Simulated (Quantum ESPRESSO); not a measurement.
# Core-hole calculation of the Sn K edge in SnSb (Pm-3m)

Aim: the near-edge shape at the Sn K edge of SnSb (Pm-3m), and what the core hole does to it.

Program: Quantum ESPRESSO 7.5. Level of theory: X-ray absorption near-edge structure, plane-wave PAW PBEsol, one-electron final states by a Lanczos continued fraction. Results are calculated unless marked as measured.

### Step 1. Set-up

Symmetry: Pm-3m, No. 221, cubic system. The conventional cell has a = 3.502 Å, b = 3.502 Å, c = 3.502 Å, α = 90.00°, β = 90.00°, γ = 90.00°. Sb has 8 Sn at 3.03 Å nearest. Nearest to Sn lie 8 Sb at 3.03 Å. Farther neighbours are not listed.

Structure file:

```cif
data_structure
_symmetry_space_group_name_H-M 'Pm-3m'
_symmetry_Int_Tables_number 221
_cell_length_a 3.5020
_cell_length_b 3.5020
_cell_length_c 3.5020
_cell_angle_alpha 90.000
_cell_angle_beta 90.000
_cell_angle_gamma 90.000
_cell_volume 42.95
loop_
_atom_site_label
_atom_site_type_symbol
_atom_site_symmetry_multiplicity
_atom_site_Wyckoff_symbol
_atom_site_fract_x
_atom_site_fract_y
_atom_site_fract_z
_atom_site_occupancy
Sb1 Sb 1 a 0.00000 0.00000 0.00000 1
Sn1 Sn 1 b 0.50000 0.50000 0.50000 1
```

### Step 2. The field without a hole

The ground state comes first: it tells whether the system has a gap, which decides how the excited electron is treated.

The PAW data sets are made with ld1.x, with reconstruction data.

Input file scf.in:

```
&control
   calculation='scf', prefix='x', pseudo_dir='../pp', outdir='tmp', tprnfor=.true.
/
&system
   ibrav=0, nat=2, ntyp=2, nbnd=14
   ecutwfc=48, ecutrho=280
   occupations='smearing', smearing='mv', degauss=0.015
/
&electrons
   conv_thr=2.0e-08, electron_maxstep=120
   mixing_beta=0.5
/
ATOMIC_SPECIES
Sb 1.0 Sb.pbesol-n-kjpaw.UPF
Sn3 1.0 Sn.pbesol-dn-kjpaw.UPF
CELL_PARAMETERS angstrom
  3.50200000 0.00000000 0.00000000
  0.00000000 3.50200000 0.00000000
  0.00000000 0.00000000 3.50200000
ATOMIC_POSITIONS crystal
Sb   0.00000000 0.00000000 0.00000000
Sn3  0.50000000 0.50000000 0.50000000
K_POINTS automatic
8 8 8 0 0 0
```

Command:

```bash
$ OMP_NUM_THREADS=1 mpirun --oversubscribe --bind-to none -np 4 pw.x -nk 4 -in scf.in > scf.out
```

The program printed:

```text
     [... banner and references ...]
using ibrav=0 with symmetry is DISCOURAGED, use correct ibrav instead

     G-vector sticks info
     --------------------

     Using Slab Decomposition

     bravais-lattice index     =            0
     lattice parameter (alat)  =       6.6178  a.u.
     unit-cell volume          =     289.8311 (a.u.)^3
     number of atoms/cell      =            2
     number of atomic types    =            2
     number of electrons       =        19.00
     number of Kohn-Sham states=           14
     kinetic-energy cutoff     =      48.0000  Ry
     charge density cutoff     =     280.0000  Ry
     scf convergence threshold =      2.0E-08
     mixing beta               =       0.5000
     number of iterations used =            8  plain     mixing
     Exchange-correlation= SLA  PW   PSX  PSC
                           (   1   4  10   8   0   0   0)

     celldm(1)=   6.617821  celldm(2)=   0.000000  celldm(3)=   0.000000
     celldm(4)=   0.000000  celldm(5)=   0.000000  celldm(6)=   0.000000

     crystal axes: (cart. coord. in units of alat)
               a(1) = (   1.000000   0.000000   0.000000 )
               a(2) = (   0.000000   1.000000   0.000000 )
               a(3) = (   0.000000   0.000000   1.000000 )

     reciprocal axes: (cart. coord. in units 2 pi/alat)
               b(1) = (  1.000000  0.000000  0.000000 )
               b(2) = (  0.000000  1.000000  0.000000 )
               b(3) = (  0.000000  0.000000  1.000000 )

     PseudoPot. #1 for Sb:     Pseudo is Projector augmented-wave + core cor, Zval =  5.0

     PseudoPot. #2 for Sn:     Pseudo is Projector augmented-wave + core cor, Zval = 14.0

     atomic species   valence    mass     pseudopotential
     Sb                5.00     1.00000     Sb( 1.00)
     Sn3              14.00     1.00000     Sn( 1.00)

     48 Sym. Ops., with inversion, found

   Cartesian axes

     site n.     atom                  positions (alat units)
         1        Sb     tau(   1) = (   0.0000000   0.0000000   0.0000000  )
         2        Sn3    tau(   2) = (   0.5000000   0.5000000   0.5000000  )

     number of k points=    35  Marzari-Vanderbilt smearing, width (Ry)=  0.0150
                       cart. coord. in units 2pi/alat
        k(    1) = (   0.0000000   0.0000000   0.0000000), wk =   0.0039062
        k(    2) = (   0.0000000   0.0000000   0.1250000), wk =   0.0234375
        k(    3) = (   0.0000000   0.0000000   0.2500000), wk =   0.0234375
        k(    4) = (   0.0000000   0.0000000   0.3750000), wk =   0.0234375
        k(    5) = (   0.0000000   0.0000000  -0.5000000), wk =   0.0117188
[...]
k(   33) = (   0.3750000   0.3750000  -0.5000000), wk =   0.0468750
        k(   34) = (   0.3750000  -0.5000000  -0.5000000), wk =   0.0234375
        k(   35) = (  -0.5000000  -0.5000000  -0.5000000), wk =   0.0039062

     Dense  grid:    22983 G-vectors     FFT dimensions: (  36,  36,  36)

     Smooth grid:    13037 G-vectors     FFT dimensions: (  30,  30,  30)

     Initial potential from superposition of free atoms

     starting charge      18.9982, renormalised to      19.0000
     Starting wfcs are   13 randomized atomic wfcs +    1 random wfcs
     Checking if some PAW data can be deallocated...

     per-process dynamical memory:    38.9 Mb

     Self-consistent Calculation

     iteration #  1     ecut=    48.00 Ry     beta= 0.50
     Davidson diagonalization with overlap
     ethr =  1.00E-02,  avg # of iterations =  4.1

     Threshold (ethr) on eigenvalues was too large:
     Diagonalizing with lowered threshold

     Davidson diagonalization with overlap
     ethr =  2.79E-05,  avg # of iterations =  6.6

     total energy              =    -778.48666341 Ry
     estimated scf accuracy    <       0.00533318 Ry

     iteration #  2     ecut=    48.00 Ry     beta= 0.50
     Davidson diagonalization with overlap
[...]
ethr =  3.71E-07,  avg # of iterations =  2.3

     total energy              =    -778.48700556 Ry
     estimated scf accuracy    <       0.00000328 Ry

     iteration #  5     ecut=    48.00 Ry     beta= 0.50
     Davidson diagonalization with overlap
     ethr =  1.73E-08,  avg # of iterations =  3.1

     total energy              =    -778.48700642 Ry
     estimated scf accuracy    <       0.00000009 Ry

     iteration #  6     ecut=    48.00 Ry     beta= 0.50
     Davidson diagonalization with overlap
     ethr =  4.60E-10,  avg # of iterations =  2.9

     End of self-consistent calculation

          k = 0.0000 0.0000 0.0000 (  1647 PWs)   bands (ev):

    -8.8680  -8.8680  -8.7614  -8.7614  -8.7614  -1.2558  10.1669  11.0579
    11.0579  11.0579  15.9035  15.9035  21.7783  21.7783

          k = 0.0000 0.0000 0.1250 (  1631 PWs)   bands (ev):

    -8.8672  -8.8526  -8.7677  -8.7677  -8.7612  -1.0560   8.4186  11.2882
    11.2882  11.9040  16.0574  17.3110  20.6802  20.7662

          k = 0.0000 0.0000 0.2500 (  1639 PWs)   bands (ev):

    -8.8652  -8.8153  -8.7829  -8.7829  -8.7607  -0.4594   6.0973  11.9660
    11.9660  12.6690  16.5192  18.5412  18.7165  18.7165

          k = 0.0000 0.0000 0.3750 (  1634 PWs)   bands (ev):

    -8.8632  -8.7981  -8.7981  -8.7781  -8.7601   0.5079   4.0039  13.0378
    13.0378  13.6149  16.5839  16.6693  16.6693  17.2794

          k = 0.0000 0.0000-0.5000 (  1622 PWs)   bands (ev):

    -8.8624  -8.8043  -8.8043  -8.7627  -8.7599   1.4184   2.7074  14.0284
    14.0284  14.7727  15.0512  15.3403  15.3403  18.9150

          k = 0.0000 0.1250 0.1250 (  1631 PWs)   bands (ev):

[...]
k = 0.0000 0.1250-0.5000 (  1622 PWs)   bands (ev):

[...]
k = 0.0000 0.2500-0.5000 (  1624 PWs)   bands (ev):

[...]
k = 0.0000 0.3750-0.5000 (  1638 PWs)   bands (ev):

[...]
k = 0.0000-0.5000-0.5000 (  1628 PWs)   bands (ev):

[...]
k = 0.1250 0.1250-0.5000 (  1618 PWs)   bands (ev):

[...]
k = 0.1250 0.2500-0.5000 (  1622 PWs)   bands (ev):

[...]
k = 0.1250 0.3750-0.5000 (  1632 PWs)   bands (ev):

[...]
k = 0.1250-0.5000-0.5000 (  1632 PWs)   bands (ev):

[...]
k = 0.2500 0.2500 0.3750 (  1623 PWs)   bands (ev):

[...]
k = 0.2500 0.2500-0.5000 (  1622 PWs)   bands (ev):

[...]
k = 0.2500 0.3750 0.3750 (  1630 PWs)   bands (ev):

[...]
k = 0.2500 0.3750-0.5000 (  1632 PWs)   bands (ev):

[...]
k = 0.2500-0.5000-0.5000 (  1624 PWs)   bands (ev):

[...]
k = 0.3750 0.3750 0.3750 (  1622 PWs)   bands (ev):

[...]
k = 0.3750 0.3750-0.5000 (  1628 PWs)   bands (ev):

    -8.8483  -8.8453  -8.8360  -8.7186  -8.7021   4.4409   6.3499   8.6501
     9.1340   9.8597  10.7220  12.9759  13.3473  28.3757

          k = 0.3750-0.5000-0.5000 (  1624 PWs)   bands (ev):

    -8.8557  -8.8440  -8.8440  -8.7100  -8.6933   4.8554   7.3057   8.3112
     8.3112  10.1818  11.3265  11.8303  11.8303  29.3690

          k =-0.5000-0.5000-0.5000 (  1640 PWs)   bands (ev):

    -8.8527  -8.8527  -8.8527  -8.6929  -8.6929   5.1710   7.9184   9.4785
     9.4785   9.4785  10.2967  10.2967  10.2967  32.4101

     the Fermi energy is    12.8180 ev

!    total energy              =    -778.48700644 Ry
     total all-electron energy =    -25306.759595 Ry
     estimated scf accuracy    <          4.7E-09 Ry
     smearing contrib. (-TS)   =      -0.00043288 Ry
     internal energy E=F+TS    =    -778.48657356 Ry

     The total energy is F=E-TS. E is the sum of the following terms:
     one-electron contribution =     -48.19489522 Ry
     hartree contribution      =      40.19408296 Ry
     xc contribution           =     -60.11707400 Ry
     ewald contribution        =    -111.71559207 Ry
     one-center paw contrib.   =    -598.65309523 Ry

     convergence has been achieved in   6 iterations

     Forces acting on atoms (cartesian axes, Ry/au):

     atom    1 type  1   force =     0.00000000    0.00000000    0.00000000
     atom    2 type  2   force =     0.00000000    0.00000000    0.00000000

     Total force =     0.000000     Total SCF correction =     0.000000

     XML data file, charge density, pseudopotentials, collected wavefunctions

=------------------------------------------------------------------------------=
   JOB DONE.
=------------------------------------------------------------------------------=
```

Wall time 4.5 s (4 MPI ranks of Intel Xeon Platinum 8488C (Sapphire Rapids), shared host); peak memory 0.08 GiB; 17 s of CPU time.

Absorbing atoms carry a label of their own (element plus a letter or digit), as the spectrum program needs them as separate species.

The mesh shows no gap, so the system is treated as a metal and the core electron is put at the Fermi level (neutral cell).

### Step 3. Spectrum without a core hole, Sn atom 2

Without a hole the spectrum is the empty density of states of the right symmetry on the absorber, weighted by matrix elements. It needs only the small cell and serves as the baseline.

The absorber has 8 Sb at 3.03 Å and 6 Sn at 3.50 Å (cube and octahedron, as in bcc, site symmetry m-3m).

Input file xspectra.in:

```
&input_xspectra
   calculation='xanes_dipole', edge='K'
   prefix='x', outdir='tmp', xiabs=2, xe0=12.818
   xonly_plot=.false., x_save_file='xanes.sav'
   xniter=3000, xcheck_conv=20, xerror=0.005
   xcoordcrys=.false., xepsilon(1)=1, xepsilon(2)=0, xepsilon(3)=0
/
&plot
   xnepoint=501, xemin=-10, xemax=70, terminator=.true., cut_occ_states=.true.
   xgamma=0.4
/
&pseudos
   filecore='../Sn.wfc'
/
&cut_occ
   cut_desmooth=0.1, cut_stepl=0.05, cut_stepu=0.05, cut_ierror=1e-5
/
7 7 7 0 0 0
```

Command:

```bash
$ OMP_NUM_THREADS=1 mpirun --oversubscribe --bind-to none -np 4 xspectra.x -nk 4 -in xspectra.in > xspectra.out
```

The program printed:

```text
     [... banner and references ...]
Reading input_file

     calculation: xanes_dipole

     xepsilon  [cartesian coordinates]:   1.000000   0.000000   0.000000

     xonly_plot: FALSE
        => complete calculation: Lanczos + spectrum plot

     filecore (core-wavefunction file): ../Sn.wfc

     main plot parameters:
        cut_occ_states: TRUE
        gamma_mode:  constant
        -> using xgamma [eV]:  0.40
        xemin [eV]: -10.00
        xemax [eV]:  70.00
        xnepoint:  501
        xe0 [eV]:  12.818000 (energy zero read in input file)

[...]
x_save_file name:
     ->  xanes.sav
     x_save_file version:  2

     ... End STEP 1 ...

     ... Begin STEP 2 ...

     The spectrum is calculated using the following parameters:
        xe0 [eV]:   12.8180
        the occupied states are elimintate from the spectrum
        xemin [eV]: -10.00
        xemax [eV]:  70.00
        xnepoint:  501
        constant broadening parameter [eV]:    0.400
        Core level energy [eV]: -0.2920E+05
         (from electron binding energy of neutral atoms in X-ray data booklet)

     Cross-section successfully written in xanes.dat

     ... End STEP 2 ...

                                END JOB XSpectra
```

It took 18 s on 4 MPI ranks; peak memory 0.08 GiB; 71 s of CPU time.

The core hole lives too briefly for so narrow a line (tabulated full width 8.5 eV). The run keeps xgamma small, and the tables are broadened afterwards: Lorentzian half width 4.25 eV (not a setting of the program: the run's 0.4 eV curve was folded afterwards with a further Lorentzian).

The Sn K spectrum, Sn atom 2, no core hole (energy from the energy zero of the input (xe0, at the border of filled and empty states); intensity scaled to a mean of 1 over the first 20 eV; folded afterwards to Lorentzian half width 4.25 eV; the points at xe0, where the cut of filled states can leave a spike, are interpolated):

```
E (eV)  intensity
  -2.0       0.45
  -1.4       0.50
  -0.8       0.56
  -0.2       0.63
   0.4       0.70
   1.0       0.77
   1.6       0.83
   2.2       0.90
   2.8       0.96
   3.4       1.01
   4.0       1.04
   4.6       1.07
   5.2       1.07
   5.8       1.07
   6.4       1.06
   7.0       1.04
   7.6       1.01
   8.2       1.00
   8.8       0.98
   9.4       0.97
  10.0       0.97
  10.6       0.97
  11.2       0.97
  11.8       0.98
  12.4       0.99
  13.0       1.00
  13.6       1.02
  14.2       1.03
  14.8       1.04
  15.4       1.05
  16.0       1.06
  16.6       1.07
  17.2       1.08
  17.8       1.08
  18.4       1.09
  19.0       1.09
  19.6       1.09
  20.2       1.10
  20.8       1.10
  21.4       1.11
  22.0       1.12
  22.6       1.12
  23.2       1.13
  23.8       1.14
  24.4       1.15
  25.0       1.16
  25.6       1.18
  26.2       1.19
  26.8       1.21
  27.4       1.22
  28.0       1.24
  28.6       1.25
  29.2       1.26
  29.8       1.26
  30.4       1.26
  31.0       1.25
  31.6       1.23
```

Main maxima below 30 eV (height): 5.2 eV (1.07) and 29.7 eV (1.26). A K edge sees empty p states on the absorber.

### Step 4. Supercell without a hole, the energy reference

The photon energy needs a difference of total energies, so the cell and mesh of the coming hole run are first run without a hole.

Input file scf.in:

```
&control
   calculation='scf', prefix='x', pseudo_dir='../pp', outdir='tmp', tprnfor=.true.
/
&system
   ibrav=0, nat=8, ntyp=2, nbnd=47
   ecutwfc=48, ecutrho=280
   occupations='smearing', smearing='mv', degauss=0.015
/
&electrons
   conv_thr=8.0e-08, electron_maxstep=120
   mixing_beta=0.5
/
ATOMIC_SPECIES
Sb 1.0 Sb.pbesol-n-kjpaw.UPF
Sn 1.0 Sn.pbesol-dn-kjpaw.UPF
CELL_PARAMETERS angstrom
  3.50200000 3.50200000 3.50200000
  -3.50200000 3.50200000 -3.50200000
  -3.50200000 3.50200000 3.50200000
ATOMIC_POSITIONS crystal
Sb   0.00000000 0.00000000 0.00000000
Sb   0.50000000 0.50000000 0.00000000
Sb   0.00000000 0.50000000 0.50000000
Sb   0.50000000 0.00000000 0.50000000
Sn   0.50000000 0.00000000 0.00000000
Sn   0.00000000 0.50000000 0.00000000
Sn   0.50000000 0.50000000 0.50000000
Sn   0.00000000 0.00000000 0.50000000
K_POINTS automatic
5 5 5 0 0 0
```

Command:

```bash
$ OMP_NUM_THREADS=1 mpirun --oversubscribe --bind-to none -np 4 pw.x -nk 4 -in scf.in > scf.out
```

The program printed:

```text
     [... banner and references ...]
[banner, memory and clock lines left out]
Found identity + ( -0.5000 -0.5000 -0.0000) symmetry
     This is a supercell, fractional translations are disabled
     using ibrav=0 with symmetry is DISCOURAGED, use correct ibrav instead

     G-vector sticks info

     bravais-lattice index     =            0
     lattice parameter (alat)  =      11.4624  a.u.
     unit-cell volume          =    1159.3245 (a.u.)^3
[...]
atom    1 type  1   force =     0.00000000   -0.00000000   -0.00000000
     atom    2 type  1   force =     0.00000000    0.00000000   -0.00000000
     atom    3 type  1   force =    -0.00000000   -0.00000000   -0.00000000
[...]
atom    7 type  2   force =    -0.00000000   -0.00000000    0.00000000
     atom    8 type  2   force =     0.00000000    0.00000000    0.00000000

     Total force =     0.000000     Total SCF correction =     0.000000

     XML data file, charge density, pseudopotentials, collected wavefunctions
[key lines of the parts left out:]
!    total energy              =   -3113.94913518 Ry
the Fermi energy is    12.7163 ev
convergence has been achieved in   7 iterations
```

The job ended after 21 s (4 MPI ranks; peak memory 0.21 GiB; 84 s of CPU time).

Reference energy: -1377264.035 eV with the cores included.

(Continued in part 2 of 3.)

[Banner, clock and machine lines of the logs are left out without a mark of their own.]

[Logs are printed without paths, hosts, clocks, repeated set-up lines and the standing remarks that a program may print on its own settings, such as how far it seeks lower states.]

[Hosts, paths, dates, database ids (printed as entryN), source tags and the programs' standing remarks are cut or masked in the printed files.]

[Lists of maxima count a maximum above −3 eV only where it reaches 4 % of the highest in the window and stands out from its surroundings by 2 % of it (1.5 % where it reaches 55 %); shoulders and weaker maxima are passed over, and of the rest the first, up to two pre-edge ones and the few strongest are named.]
